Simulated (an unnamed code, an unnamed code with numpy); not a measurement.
# Carriers in TlBr

Wanted: the gap, valleys, effective masses and constant-relaxation-time transport of TlBr.

Main program and level: unnamed code; DFT PBE, scalar-relativistic, plane waves, PseudoDojo norm-conserving pseudopotentials.

Report form: the programs' logs are mostly left out.

### 1. The starting structure

The structure is cubic, space group Pm-3m (No. 221). Conventional cell: a = 3.980 Å, b = 3.980 Å, c = 3.980 Å, α = 90.00°, β = 90.00°, γ = 90.00°. Nearest to Tl lie 8 Br at 3.45 Å. Nearest to Br lie 8 Tl at 3.45 Å. Farther neighbours and most contacts between anions are not listed.

### 2. A first look on a coarse mesh

A coarse mesh with broad smearing shows cheaply whether there is a gap and how far the cell is from rest. The later settings follow from it.

File input.yaml:

```yaml
crystal:
  lattice:
    - [3.98, 0.0, 0.0]
    - [0.0, 3.98, 0.0]
    - [0.0, 0.0, 3.98]
  atoms:
    - { symbol: Tl, position: [0.0, 0.0, 0.0] }
    - { symbol: Br, position: [0.5, 0.5, 0.5] }
kpoints:
  mp_grid: { grid: [4, 4, 4] }
hamiltonian:
  xc: pbe
  pseudopotentials: { kind: nc, accuracy: standard }
scf:
  occupations: { method: gaussian, width: 0.05 }
output:
  forces: true
  stress: true
  eigenvalues: true
```

Command:

```console
dft run input.yaml --threads 4 --pin off --max-ram 9216MiB --backend cpu --events-out ev --progress --plain --runs-dir out
```

Wall time 2.5 s (4 threads of Intel Xeon at 2.50GHz (Skylake/Cascade Lake), shared host); peak memory 0.34 GiB.

A gap read on the k-mesh alone can miss the band edges.

Numbers from this step:

```yaml
free_energy: -2077.9633 eV
pressure: 1.292 GPa
energy_per_atom: -1038.9816 eV
volume_per_atom: 31.52 Å³/atom
vbm_k: 0, 0, -0.5
cbm_k: 0, 0, -0.5
gap_on_the_ground_state_mesh: 1.857 eV
direct_gap_on_the_ground_state_mesh: 1.857 eV
```

The cell starts compressed (1.3 GPa), and the mesh shows a gap of 1.86 eV.

### 3. Run at the given cell

The cell keeps its given size, so that the results do not carry the functional's error in volume. Symmetry or small forces leave the ions in place.

input.yaml, the sections that differ from step 2:

```yaml
kpoints:
  mp_grid: { grid: [8, 8, 8] }
scf:
  occupations: { method: gaussian, width: 0.02 }
output:
  forces: true
  stress: true
  eigenvalues: true
  populations: true
# crystal, hamiltonian: as in step 2
```

It took 5.7 s on 4 threads; peak memory 0.42 GiB; 11 s of CPU time.

Numbers from this step:

| Property | Result |
| --- | --- |
| free energy | -2077.9752 eV |
| pressure | 1.165 GPa |
| energy per atom | -1038.9876 eV |
| gap on the ground-state mesh | 1.864 eV |
| direct gap on the ground-state mesh | 1.864 eV |

The value for the gap on the ground-state mesh stays at 1.86 eV, as in step 2 (changed since: k-mesh 8×8×8 and smearing width 0.02 eV).

### 4. Band mesh and path

Transport needs the bands over the whole zone. They are solved at fixed density on 12×12×12 points, with empty bands.

input.yaml, the sections that differ from step 3:

```yaml
kpoints:
  mp_grid: { grid: [8, 8, 8] }
  band_path:
    path:
      - [[0.0, 0.0, 0.0], [0.0, 0.5, 0.0], [0.5, 0.5, 0.0], [0.0, 0.0, 0.0], [0.5, 0.5, 0.5], [0.0, 0.5, 0.0]]
      - [[0.5, 0.5, 0.5], [0.5, 0.5, 0.0]]
    npoints: 8
scf:
  occupations: { method: gaussian, width: 0.01 }
  n_extra_bands: 8
output:
  eigenvalues: true
  boltztrap: { nscf_kmesh: [12, 12, 12] }
checkpoint:
  read: start.run
  write: ck
  compress: false
  write_wavefunctions: false
  write_every: 100000
# crystal, hamiltonian: as in step 3
```

It took 11 s on 4 threads; peak memory 0.4 GiB; 27 s of CPU time.

Electronic bands along the path, in eV, zero at the Fermi level of the run; v1 is the highest filled band, c1 the lowest empty one:

| point | v4 | v3 | v2 | v1 | c1 | c2 | c3 |
| --- | --- | --- | --- | --- | --- | --- | --- |
| Γ | -5.58 | -2.23 | -2.23 | -2.23 | 6.09 | 6.09 | 6.29 |
| halfway | -6.03 | -2.00 | -2.00 | -1.85 | 3.15 | 5.56 | 5.56 |
| X | -6.46 | -1.73 | -1.73 | -0.93 | 0.93 | 4.84 | 4.84 |
| halfway | -5.93 | -3.03 | -2.05 | -1.69 | 2.47 | 4.18 | 5.46 |
| M | -4.68 | -3.86 | -3.86 | -1.65 | 3.94 | 3.94 | 6.45 |
| halfway | -5.92 | -3.11 | -1.85 | -1.30 | 2.70 | 4.51 | 5.56 |
| Γ | -5.58 | -2.23 | -2.23 | -2.23 | 6.09 | 6.09 | 6.29 |
| halfway | -5.66 | -2.77 | -2.77 | -1.51 | 3.52 | 3.52 | 3.98 |
| R | -3.69 | -2.85 | -2.85 | -2.85 | 1.22 | 1.22 | 1.22 |
| halfway | -5.40 | -3.00 | -2.36 | -2.33 | 2.56 | 2.71 | 4.90 |
| X | -6.46 | -1.73 | -1.73 | -0.93 | 0.93 | 4.84 | 4.84 |
| jump to R | -3.69 | -2.85 | -2.85 | -2.85 | 1.22 | 1.22 | 1.22 |
| halfway | -4.28 | -3.42 | -3.42 | -2.31 | 2.49 | 2.49 | 3.20 |
| M | -4.68 | -3.86 | -3.86 | -1.65 | 3.94 | 3.94 | 6.45 |

The path shows a direct gap of 1.86 eV (valence top at X, conduction bottom at X).

### 5. Locating the extrema

An extremum need not lie on a mesh point. Small steps around each candidate give slope and curvature, and a Newton step moves towards the true extremum.

input.yaml, the sections that differ from step 4:

```yaml
kpoints:
  mp_grid: { grid: [8, 8, 8] }
output:
  eigenvalues: true
  eigenstates:
    kpoints:
      - [0.166666667, 0.166666667, 0.25]
      - [0.208333333, 0.166666667, 0.25]
      - [0.166666667, 0.208333333, 0.25]
      - [0.166666667, 0.166666667, 0.291666667]
      - [0.196129449, 0.196129449, 0.25]
      - [0.196129449, 0.137203884, 0.25]
      - [0.196129449, 0.166666667, 0.279462783]
      - [0.196129449, 0.166666667, 0.220537217]
      - [0.166666667, 0.196129449, 0.279462783]
      - [0.166666667, 0.196129449, 0.220537217]
      - [0.125, 0.166666667, 0.25]
      - [0.166666667, 0.125, 0.25]
      - [0.166666667, 0.166666667, 0.208333333]
      - [0.137203884, 0.137203884, 0.25]
      - [0.137203884, 0.196129449, 0.25]
      - [0.137203884, 0.166666667, 0.220537217]
      - [0.137203884, 0.166666667, 0.279462783]
      - [0.166666667, 0.137203884, 0.220537217]
      - [0.166666667, 0.137203884, 0.279462783]
# crystal, hamiltonian, scf, checkpoint: as in step 4
```

It took 6 s on 4 threads; peak memory 0.4 GiB; 12 s of CPU time.

### 6. Search between mesh points

input.yaml, the sections that differ from step 5:

```yaml
output:
  eigenvalues: true
  eigenstates:
    kpoints:
      - [0.187839805, 0.187839805, 0.195139756]
      - [0.201728694, 0.187839805, 0.195139756]
      - [0.187839805, 0.201728694, 0.195139756]
      - [0.187839805, 0.187839805, 0.209028645]
      - [0.197660733, 0.197660733, 0.195139756]
      - [0.197660733, 0.178018878, 0.195139756]
      - [0.197660733, 0.187839805, 0.204960683]
      - [0.197660733, 0.187839805, 0.185318828]
      - [0.187839805, 0.197660733, 0.204960683]
      - [0.187839805, 0.197660733, 0.185318828]
      - [0.173950917, 0.187839805, 0.195139756]
      - [0.187839805, 0.173950917, 0.195139756]
      - [0.187839805, 0.187839805, 0.181250867]
      - [0.178018878, 0.178018878, 0.195139756]
      - [0.178018878, 0.197660733, 0.195139756]
      - [0.178018878, 0.187839805, 0.185318828]
      - [0.178018878, 0.187839805, 0.204960683]
      - [0.187839805, 0.178018878, 0.185318828]
      - [0.187839805, 0.178018878, 0.204960683]
# crystal, kpoints, hamiltonian, scf, checkpoint: as in step 5
```

The job ended after 6.2 s (4 threads; peak memory 0.4 GiB; 12 s of CPU time).

### 7. Curvature at the band edges

The curvature is taken from levels at small steps around each extremum, in 13 directions and at two step lengths.

input.yaml, the sections that differ from step 6:

```yaml
output:
  eigenvalues: true
  eigenstates:
    kpoints:
      - [0.0, 0.0, -0.5]
      - [0.005067493, 0.0, -0.5]
      - [0.0, 0.005067493, -0.5]
      - [0.0, 0.0, -0.494932507]
      - [0.003583259, 0.003583259, -0.5]
      - [0.003583259, -0.003583259, -0.5]
      - [0.003583259, 0.0, -0.496416741]
      - [0.003583259, 0.0, -0.503583259]
      [... 204 more points cut here ...]
# crystal, kpoints, hamiltonian, scf, checkpoint: as in step 6
```

Run time: 18 s. Hardware: 4 threads; peak memory 0.57 GiB.

This step gave:

* gap: 1.864 eV
* least direct gap at the extrema: 1.864 eV

Principal masses from central differences at 0.008 and 0.03 1/Å; none where several bands meet, where no mass tensor could be fitted or where the gap at the point is too small for a parabola. Band extrema:

| band | point | k1 | k2 | k3 | valleys in the zone | degeneracy | E - E_VBM (eV) | direct gap there (eV) | m1 (m_e) | m2 (m_e) | m3 (m_e) | DOS mass of one valley (m_e) | conductivity mass (m_e) | non-parabolicity (1/eV) |
| --- | --- | --- | --- | --- | --- | --- | --- | --- | --- | --- | --- | --- | --- | --- |
| conduction | X | 0 | 0 | -0.5 | 3 | 1 | 1.864 | 1.864 | 0.162 | 0.226 | 0.226 | 0.202 | 0.199 | - |
| conduction | R | -0.5 | -0.5 | -0.5 | 1 | 3 | 2.149 | 4.064 | - | - | - | - | - | - |
| valence | X | 0 | 0 | -0.5 | 3 | 1 | 0 | 1.864 | 0.258 | 0.474 | 0.474 | 0.387 | 0.371 | - |
| valence | Γ-R 0.37 | 0.184 | 0.184 | 0.1844 | 8 | 1 | -0.2366 | 4.96 | 0.321 | 2.91 | 2.93 | 1.4 | 0.788 | - |

Cartesian directions of the cell. Directional masses, by row:

| band | point | branch from the edge | offset from the edge (eV) | m along 100 (m_e) | m along 010 (m_e) | m along 001 (m_e) | m along 110 (m_e) | m along 101 (m_e) | m along 011 (m_e) | m along 111 (m_e) |
| --- | --- | --- | --- | --- | --- | --- | --- | --- | --- | --- |
| conduction | X | 1 | 0 | 0.226 | 0.226 | 0.162 | 0.226 | 0.188 | 0.188 | 0.199 |
| conduction | R | 1 | 0 | 0.367 | 0.367 | 0.367 | 0.834 | 0.834 | 0.834 | 0.586 |
| conduction | R | 2 | 0 | 0.367 | 0.367 | 0.367 | 0.367 | 0.367 | 0.367 | 0.586 |
| conduction | R | 3 | 0 | 0.251 | 0.251 | 0.251 | 0.182 | 0.182 | 0.182 | 0.166 |
| valence | X | 1 | 0 | 0.474 | 0.474 | 0.258 | 0.474 | 0.334 | 0.334 | 0.371 |
| valence | Γ-R 0.37 | 1 | 0 | 0.789 | 0.789 | 0.789 | 0.456 | 0.456 | 0.456 | 0.32 |

The band alignment (eV, zero at the valence-band maximum):

|  | energy (eV) |
| --- | --- |
| conduction X | 1.86 |
| conduction R | 2.15 |
| conduction R | 2.15 |
| conduction R | 2.15 |
| valence X | 0.00 |
| valence Γ-R 0.37 | -0.24 |

The refined gap is 1.864 eV, within a few meV of the value on the ground-state mesh. Spin–orbit coupling is left out, and with these heavy atoms it can move the edges and change the masses.

### 8. Boltzmann transport at constant relaxation time

Boltzmann transport with one relaxation time: doping only moves the chemical potential, and τ drops out of the Seebeck and Hall coefficients.

This step: DFT PBE, scalar-relativistic, plane waves, PseudoDojo norm-conserving pseudopotentials (unnamed code with numpy post-processing).

Numbers from this step:

```
hole density-of-states mass at 300 K     : 0.915 m_e, all valleys
electron density-of-states mass at 300 K : 0.428 m_e, all valleys; rough where light
gap used                                 : 1.864 eV
```

Rigid bands, constant relaxation time; rows that the mesh does not resolve are left out; x, y and z agree. Transport, by row, the first 40 of 47 rows:

| T (K) | doping (cm^-3, + holes) | mu - E_VBM (eV) | S x (uV/K) | sigma/tau x (1/(Ω m s)) | kappa_e/tau x (W/(m K s)) | S² sigma/tau x (W/(m K² s)) | R_H, B along z (cm³/C) | Lorenz number (1e-8 V²/K²) | conductivity mass (m_e) | minority/majority carriers | mean S with tau ~ 1/DOS (uV/K) |
| --- | --- | --- | --- | --- | --- | --- | --- | --- | --- | --- | --- |
| 300 | -1.00e21 | 2.362 | -31.1 | 8.33e19 | 5.90e14 | 8.07e10 | -0.00635 | 2.36 | 0.338 | 4.50e-42 | -13.5 |
| 300 | -3.00e20 | 2.178 | -43.4 | 3.13e19 | 2.35e14 | 5.89e10 | -0.0208 | 2.51 | 0.27 | 1.90e-38 | 11 |
| 300 | -1.00e20 | 2.033 | -62.4 | 1.20e19 | 8.34e13 | 4.66e10 | -0.0617 | 2.32 | 0.235 | 1.60e-35 | -33.2 |
| 300 | -1.00e19 | 1.885 | -195.1 | 1.32e18 | 7.72e12 | 5.04e10 | -0.615 | 1.94 | 0.213 | 4.70e-32 | -154.3 |
| 300 | -3.00e18 | 1.845 | -291.1 | 4.02e17 | 2.26e12 | 3.41e10 | -2.05 | 1.87 | 0.21 | 7.30e-31 | -247.5 |
| 300 | -1.00e18 | 1.815 | -383.5 | 1.34e17 | 7.46e11 | 1.98e10 | -6.14 | 1.85 | 0.209 | 7.20e-30 | -338.7 |
| 300 | -1.00e17 | 1.754 | -580.8 | 1.35e16 | 7.43e10 | 4.55e9 | -61.4 | 1.84 | 0.209 | 7.60e-28 | -535.4 |
| 300 | 1.00e17 | 0.1393 | 677.3 | 6.27e15 | 3.56e10 | 2.88e9 | 59.5 | 1.89 | 0.449 | 7.60e-28 | 616.3 |
| 300 | 1.00e18 | 0.0795 | 479.2 | 6.26e16 | 3.57e11 | 1.44e10 | 5.95 | 1.9 | 0.45 | 7.50e-30 | 418.5 |
| 300 | 3.00e18 | 0.0503 | 385.4 | 1.88e17 | 1.07e12 | 2.79e10 | 1.98 | 1.91 | 0.451 | 8.10e-31 | 325 |
| 300 | 1.00e19 | 0.0164 | 284.7 | 6.20e17 | 3.61e12 | 5.03e10 | 0.595 | 1.94 | 0.454 | 6.50e-32 | 225.3 |
| 300 | 3.00e19 | -0.0195 | 198.1 | 1.82e18 | 1.11e13 | 7.15e10 | 0.198 | 2.03 | 0.464 | 5.40e-33 | 141.3 |
| 300 | 1.00e20 | -0.0738 | 119.3 | 5.66e18 | 3.91e13 | 8.06e10 | 0.0582 | 2.3 | 0.498 | 2.00e-34 | 65.7 |
| 300 | 3.00e20 | -0.148 | 84.7 | 1.44e19 | 1.28e14 | 1.03e11 | 0.0173 | 2.97 | 0.587 | 3.80e-36 | 12.2 |
| 300 | 1.00e21 | -0.2311 | 108.7 | 3.73e19 | 3.35e14 | 4.40e11 | 0.0028 | 3 | 0.756 | 4.50e-38 | -37.9 |
| 600 | -1.00e21 | 2.354 | -60.2 | 8.19e19 | 1.16e15 | 2.97e11 | -0.00642 | 2.35 | 0.344 | 1.40e-21 | -20.7 |
| 600 | -3.00e20 | 2.156 | -87.5 | 3.02e19 | 4.55e14 | 2.31e11 | -0.0211 | 2.51 | 0.28 | 2.20e-19 | -10.5 |
| 600 | -1.00e20 | 2.014 | -123.7 | 1.15e19 | 1.61e14 | 1.76e11 | -0.0623 | 2.34 | 0.245 | 1.00e-17 | -65.2 |
| 600 | -3.00e19 | 1.905 | -199.5 | 3.66e18 | 4.63e13 | 1.46e11 | -0.207 | 2.1 | 0.231 | 2.80e-16 | -144.5 |
| 600 | -1.00e19 | 1.833 | -285.2 | 1.25e18 | 1.50e13 | 1.01e11 | -0.62 | 2.01 | 0.226 | 3.40e-15 | -229.9 |
| 600 | -3.00e18 | 1.765 | -385.7 | 3.77e17 | 4.47e12 | 5.60e10 | -2.06 | 1.98 | 0.224 | 4.20e-14 | -330.1 |
| 600 | -1.00e18 | 1.707 | -479.4 | 1.26e17 | 1.48e12 | 2.89e10 | -6.19 | 1.97 | 0.224 | 3.90e-13 | -423.7 |
| 600 | -1.00e17 | 1.587 | -677.4 | 1.26e16 | 1.48e11 | 5.78e9 | -61.9 | 1.96 | 0.224 | 3.90e-11 | -621.6 |
| 600 | 1.00e17 | 0.3482 | 829 | 4.98e15 | 8.86e10 | 3.42e9 | 54.8 | 2.96 | 0.566 | 3.90e-11 | 717.7 |
| 600 | 1.00e18 | 0.229 | 630.9 | 4.98e16 | 8.86e11 | 1.98e10 | 5.48 | 2.97 | 0.566 | 3.90e-13 | 519.5 |
| 600 | 3.00e18 | 0.1719 | 536.8 | 1.49e17 | 2.66e12 | 4.30e10 | 1.82 | 2.97 | 0.567 | 4.30e-14 | 425.2 |
| 600 | 1.00e19 | 0.1086 | 435 | 4.94e17 | 8.85e12 | 9.36e10 | 0.545 | 2.98 | 0.57 | 3.80e-15 | 322.7 |
| 600 | 3.00e19 | 0.0488 | 345.9 | 1.46e18 | 2.64e13 | 1.75e11 | 0.179 | 3.01 | 0.579 | 4.00e-16 | 231.5 |
| 600 | 1.00e20 | -0.0227 | 260.2 | 4.64e18 | 8.57e13 | 3.14e11 | 0.0511 | 3.08 | 0.607 | 3.00e-17 | 138.6 |
| 600 | 3.00e20 | -0.0978 | 205.5 | 1.26e19 | 2.30e14 | 5.31e11 | 0.0145 | 3.04 | 0.672 | 2.40e-18 | 67.5 |
| 600 | 1.00e21 | -0.1903 | 168 | 3.59e19 | 5.19e14 | 1.01e12 | 0.00251 | 2.41 | 0.786 | 1.20e-19 | 20.5 |
| 900 | -1.00e21 | 2.339 | -86.7 | 8.05e19 | 1.67e15 | 6.05e11 | -0.00646 | 2.3 | 0.35 | 2.00e-14 | -27.3 |
| 900 | -3.00e20 | 2.126 | -128.8 | 2.89e19 | 6.34e14 | 4.79e11 | -0.0214 | 2.44 | 0.293 | 1.00e-12 | -37.9 |
| 900 | -1.00e20 | 1.978 | -181.3 | 1.08e19 | 2.31e14 | 3.54e11 | -0.0634 | 2.38 | 0.262 | 2.10e-11 | -99.8 |
| 900 | -3.00e19 | 1.852 | -264.9 | 3.40e18 | 6.95e13 | 2.39e11 | -0.21 | 2.27 | 0.248 | 3.50e-10 | -189 |
| 900 | -1.00e19 | 1.756 | -353.3 | 1.15e18 | 2.31e13 | 1.44e11 | -0.63 | 2.22 | 0.244 | 3.60e-9 | -278.8 |
| 900 | -3.00e18 | 1.659 | -454.7 | 3.48e17 | 6.90e12 | 7.20e10 | -2.1 | 2.2 | 0.243 | 4.20e-8 | -380.7 |
| 900 | -1.00e18 | 1.573 | -548.8 | 1.16e17 | 2.30e12 | 3.50e10 | -6.3 | 2.2 | 0.242 | 3.80e-7 | -474.9 |
| 900 | -1.00e17 | 1.394 | -746.9 | 1.16e16 | 2.31e11 | 6.49e9 | -62.9 | 2.2 | 0.242 | 3.80e-5 | -673.1 |
| 900 | 1.00e17 | 0.6052 | 946.8 | 3.96e15 | 9.09e10 | 3.55e9 | 40.8 | 2.55 | 0.711 | 3.80e-5 | 801.4 |

Mean of the diagonal. The Seebeck coefficient by p-type doping:

| p-type doping (cm^-3) | 300 K (μV/K) | 600 K (μV/K) | 900 K (μV/K) |
| --- | --- | --- | --- |
| 1.0e17 | 677 | 829 | 947 |
| 1.0e18 | 479 | 631 | 749 |
| 3.0e18 | 385 | 537 | 654 |
| 1.0e19 | 285 | 435 | 551 |
| 3.0e19 | 198 | 346 | 459 |
| 1.0e20 | 119 | 260 | 362 |
| 3.0e20 | 84.7 | 206 | 282 |
| 1.0e21 | 109 | 168 | 207 |

The density of states has structure finer than the step of the table below, so its rows give means over 0.2 eV, whole bins alone (the curve runs from -1.5 to 3.36 eV). Peaks (eV: height): -1.48: 3.02, -1.28: 3.50, -0.88: 4.25, -0.30: 3.13.

Table of density of states by energy, zero at the valence-band maximum; means over each step:

| energy (eV) | density of states (states/eV/cell) |
| --- | --- |
| -1.4 | 2.69 |
| -1.2 | 3.27 |
| -1.0 | 3.68 |
| -0.8 | 3.24 |
| -0.6 | 1.20 |
| -0.4 | 2.01 |
| -0.2 | 0.854 |
| 0.0 | 0.0425 |
| 0.2 | 0 |
| 0.4 | 0 |
| 0.6 | 0 |
| 0.8 | 0 |
| 1.0 | 0 |
| 1.2 | 0 |
| 1.4 | 0 |
| 1.6 | 0 |
| 1.8 | 0.00260 |
| 2.0 | 0.0508 |
| 2.2 | 0.166 |
| 2.4 | 0.349 |
| 2.6 | 0.505 |
| 2.8 | 0.660 |
| 3.0 | 0.829 |
| 3.2 | 1.05 |

Settings: bands on 12×12×12 points, 599 star functions (5 a point), sums on 77×77×77; no shift of the gap.

The thermal density-of-states mass of electrons, 0.43 mₑ, agrees with 0.42 mₑ from the curvature and the valley count.

### 9. Outcome

```json
{"gap": "1.864 eV, direct", "valence-band maximum": "X", "conduction-band minimum": "X", "electron masses (mₑ)": "0.162, 0.226, 0.226", "electron valleys": "3", "hole masses (mₑ)": "0.258, 0.474, 0.474", "hole valleys": "3", "Seebeck coefficient at 300 K, n-type 1e19 cm⁻³ (x, y, z)": "-195, -195, -195 µV/K", "Seebeck coefficient at 300 K, p-type 1e19 cm⁻³ (x, y, z)": "285, 285, 285 µV/K"}
```

In words: TlBr has a direct gap of 1.86 eV at this level, from X to X, with conductivity masses of 0.20 mₑ (from the curvature) for electrons and 0.37 mₑ for holes. At 1e20 cm⁻³ and 300 K the power factor over τ is larger for holes, by a factor of 1.7; equal relaxation times are assumed, which favours heavy bands. Between 1e17 and 1e18 cm⁻³ the Seebeck coefficient of holes falls by 198 µV/K, the (k/e) ln 10 = 198 µV/K a decade of a non-degenerate gas. Semilocal functionals usually give gaps that are too small, and light masses that are too light along with them. Spin–orbit coupling is left out, which can shift and split bands of the heavier elements. The cell is held at the given size, where this functional leaves a pressure of 1.2 GPa; gaps, masses and elastic constants belong to that cell.

[Launcher and loader lines and one remark on files are left out of these logs.]

[Logs are printed without paths, hosts, clocks, repeated set-up lines and the standing remarks that a program may print on its own settings, such as how far it seeks lower states.]

[Hosts, paths, dates, database ids (printed as entryN), source tags and the programs' standing remarks are cut or masked in the printed files.]
